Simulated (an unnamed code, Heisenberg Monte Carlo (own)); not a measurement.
# FeNi3 (Awaruite): a mean-field model with two kinds of site, by hand

FeNi3 (Awaruite) holds two kinds of magnetic site. Work out the mean-field ordering temperature by hand from the computed couplings, and check the program's value.

Main program and level: unnamed code; PBEsol; plane-wave spin-polarised DFT, collinear, default PAW files, exchange couplings from one run's states.

In doubt: couplings from runs with rigid moments are approximate, which bears on exchange couplings and what follows from them.

## (1) The starting structure

It takes space group Pm-3m (No. 221, cubic). The conventional cell has a = 3.545 Å, b = 3.545 Å, c = 3.545 Å, α = 90.00°, β = 90.00°, γ = 90.00°. Nearest to Fe lie 12 Ni at 2.51 Å. Ni has 4 Fe at 2.51 Å and 8 Ni at 2.51 Å nearest. Farther neighbours are not listed.

As a file:

```cif
data_structure
_symmetry_space_group_name_H-M 'P 1'
_symmetry_Int_Tables_number 1
_cell_length_a 3.5450
_cell_length_b 3.5450
_cell_length_c 3.5450
_cell_angle_alpha 90.000
_cell_angle_beta 90.000
_cell_angle_gamma 90.000
_cell_volume 44.55
loop_
_atom_site_label
_atom_site_type_symbol
_atom_site_fract_x
_atom_site_fract_y
_atom_site_fract_z
_atom_site_occupancy
Fe1 Fe 0.00000 0.00000 0.00000 1
Ni2 Ni 0.00000 0.50000 0.50000 1
Ni3 Ni 0.50000 0.00000 0.50000 1
Ni4 Ni 0.50000 0.50000 0.00000 1
```

## (2) The couplings

Input file input.yaml:

```yaml
crystal:
  lattice:
    - [3.545, 0.0, 0.0]
    - [0.0, 3.545, 0.0]
    - [0.0, 0.0, 3.545]
  atoms:
    - { symbol: Fe, position: [0.0, 0.0, 0.0], spin: 2.9 }
    - { symbol: Ni, position: [0.0, 0.5, 0.5], spin: 0.7 }
    - { symbol: Ni, position: [0.5, 0.0, 0.5], spin: 0.7 }
    - { symbol: Ni, position: [0.5, 0.5, 0.0], spin: 0.7 }
magnetization:
  spin_polarized: true
kpoints:
  mp_grid: { grid: [12, 12, 12] }
  band_path:
    path:
      - [0.0, 0.0, 0.0]
      - [0.0, 0.5, 0.0]
      - [0.5, 0.5, 0.0]
      - [0.0, 0.0, 0.0]
      - [0.5, 0.5, 0.5]
      - [0.0, 0.5, 0.0]
      - [0.5, 0.5, 0.5]
    npoints: 11
hamiltonian:
  xc: pbesol
scf:
  occupations: { method: fermi_dirac, width: 0.1 }
  lower_state_search: "off"
output:
  write_bands: true
  eigenstates:
    nscf_kmesh: { grid: [12, 12, 12] }
    top_band: c70
    exchange_couplings: { magnetic: [{ species: Fe }, { species: Ni }] }
checkpoint:
  read: ground.run
```

Started as:

```sh
dft run input.yaml --threads 4 --pin off --max-ram 8192MiB --backend cpu --events-out ev --progress --plain --runs-dir out
```

Numbers of over 12 decimals in the logs are rounded to 6 here.

What it wrote:

```text
[...]
k-point 0 ↑: bands = [... 31 lower, 17.3949, 17.3949, 17.3949, 17.4590, 17.4590, 17.4590, 20.1786, 20.1786, ... 6 higher]
  k-point 1 ↑: bands = [... 31 lower, 17.2287, 17.2520, 17.3877, 17.3877, 17.3949, 17.4591, 19.7102, 20.4716, ... 6 higher]
  k-point 2 ↑: bands = [... 31 lower, 17.1240, 17.2172, 17.2502, 17.2502, 17.3950, 17.4593, 18.6651, 21.1791, ... 6 higher]
  k-point 83 ↓: bands = [... 31 lower, 17.5311, 18.1440, 18.1440, 18.1440, 18.9109, 18.9109, 18.9109, 19.2132, ... 6 higher]
[key lines of the parts left out:]
SCF converged after 2 iterations
Magnetization: 4.8013 μB (37.4006 up, 32.5994 down)
Free energy (F): -21864.084544 eV
Fermi energy:    18.070950 eV
```

It took 21 min on 4 threads of Arm Neoverse V2, shared host; peak memory 3 GiB; 85 min of CPU time.

This run about the ferromagnetic state, at constrained moments, gave the couplings below, with E = −Σ J_ij e_i·e_j over ordered pairs of unit vectors. The magnetic atoms fall into two kinds: Fe(A) (Fe1) and Ni(B) (Ni2, Ni3 and Ni4). For one atom of each kind the table lists the shells whose term z × |J| reaches 10 % of the larger total from either end (a cut chosen so that the result stays within 4 % of the full sum); s is +1 for parallel and −1 for opposed moments in this state.

| from | to | distance (Å) | z | s | J (meV) | z s J (meV) |
| --- | --- | --- | --- | --- | --- | --- |
| Fe(A) | Fe(A) | 5.01 | 12 | +1 | -6.37 | -76.4 |
| Fe(A) | Ni(B) | 2.51 | 12 | +1 | 17.4 | 209 |
| Fe(A) | Ni(B) | 4.34 | 24 | +1 | 2.33 | 55.9 |
| Ni(B) | Fe(A) | 2.51 | 4 | +1 | 17.4 | 69.6 |
| Ni(B) | Fe(A) | 4.34 | 8 | +1 | 2.33 | 18.6 |
| Ni(B) | Ni(B) | 2.51 | 8 | +1 | 3.98 | 31.8 |

## (3) The molecular fields

Let m_A and m_B be the thermal means along each atom's own direction. Each pair counts twice, so an atom of kind a feels h_a = 2 Σ_b M_ab m_b, with M_ab the sum of z s J from a to the atoms of kind b. For classical unit spins m_a ≈ h_a/(3 k_BT) near the transition, so order sets in where k_BT = (2/3) λ, with λ the largest eigenvalue of M.

| M (meV) | to Fe(A) | to Ni(B) |
| --- | --- | --- |
| from Fe(A) | -76.44 | 264.7 |
| from Ni(B) | 88.24 | 31.84 |

λ = (M_AA + M_BB)/2 + √[((M_AA − M_BB)/2)² + M_AB M_BA] = -22.30 + √[(-54.14)² + 23359] = 140 meV, so T = 2 × 139.8 / (3 × 0.08617) = 1082 K. The program, with all shells, gives 1079 K.

## (4) Results

```yaml
largest_eigenvalue_of_m: 140 meV
mean_field_temperature_by_hand: 1082 K
mean_field_temperature_of_the_program: 1079 K
```

The 2 × 2 matrix gives a mean-field temperature of 1082 K, 0.28 % from the program's value. The eigenvector has m_B/m_A = 0.82: just below the transition Fe(A) carries the larger order. With fluctuations the other estimates are 779 K by Tyablikov, 785 K by Monte Carlo (own code), smoothed heat-capacity peak and 850 K by its susceptibility peak.

What this leaves open: On simple test lattices, Monte Carlo cells of this size put the heat-capacity peak about 5 % under the transition. In sibling runs with other settings (the kind of rotation, doping and strain; 9 of 9 at rigid moments) the mean-field temperature, where this order stays the lowest by its couplings, runs from 330 to 1108 K. This exercise is set only for crystals whose listed pairs give the program's mean-field value within 4 %, so that agreement is no test of the method. Temperatures are for classical spins of fixed length. Moments collapsed or turned in other starts, so a Heisenberg model is a rough guide here. The cell is a database entry; whether it is the phase that this substance takes at low temperature was not checked, so the results belong to this structure alone. The program's own search for lower states was off in the run that this rests on.

[Logs and program files are shortened in this print: banners, set-up blocks, solver, clock and traceback lines can be left out without a mark of their own.]

[Logs are printed without paths, hosts, clocks, repeated set-up lines and the standing remarks that a program may print on its own settings, such as how far it seeks lower states.]

[Hosts, paths, dates, database ids (printed as entryN), source tags and the programs' standing remarks are cut or masked in the printed files.]

[Where a cell is said to come from a database of computed structures, the database is the Materials Project.]
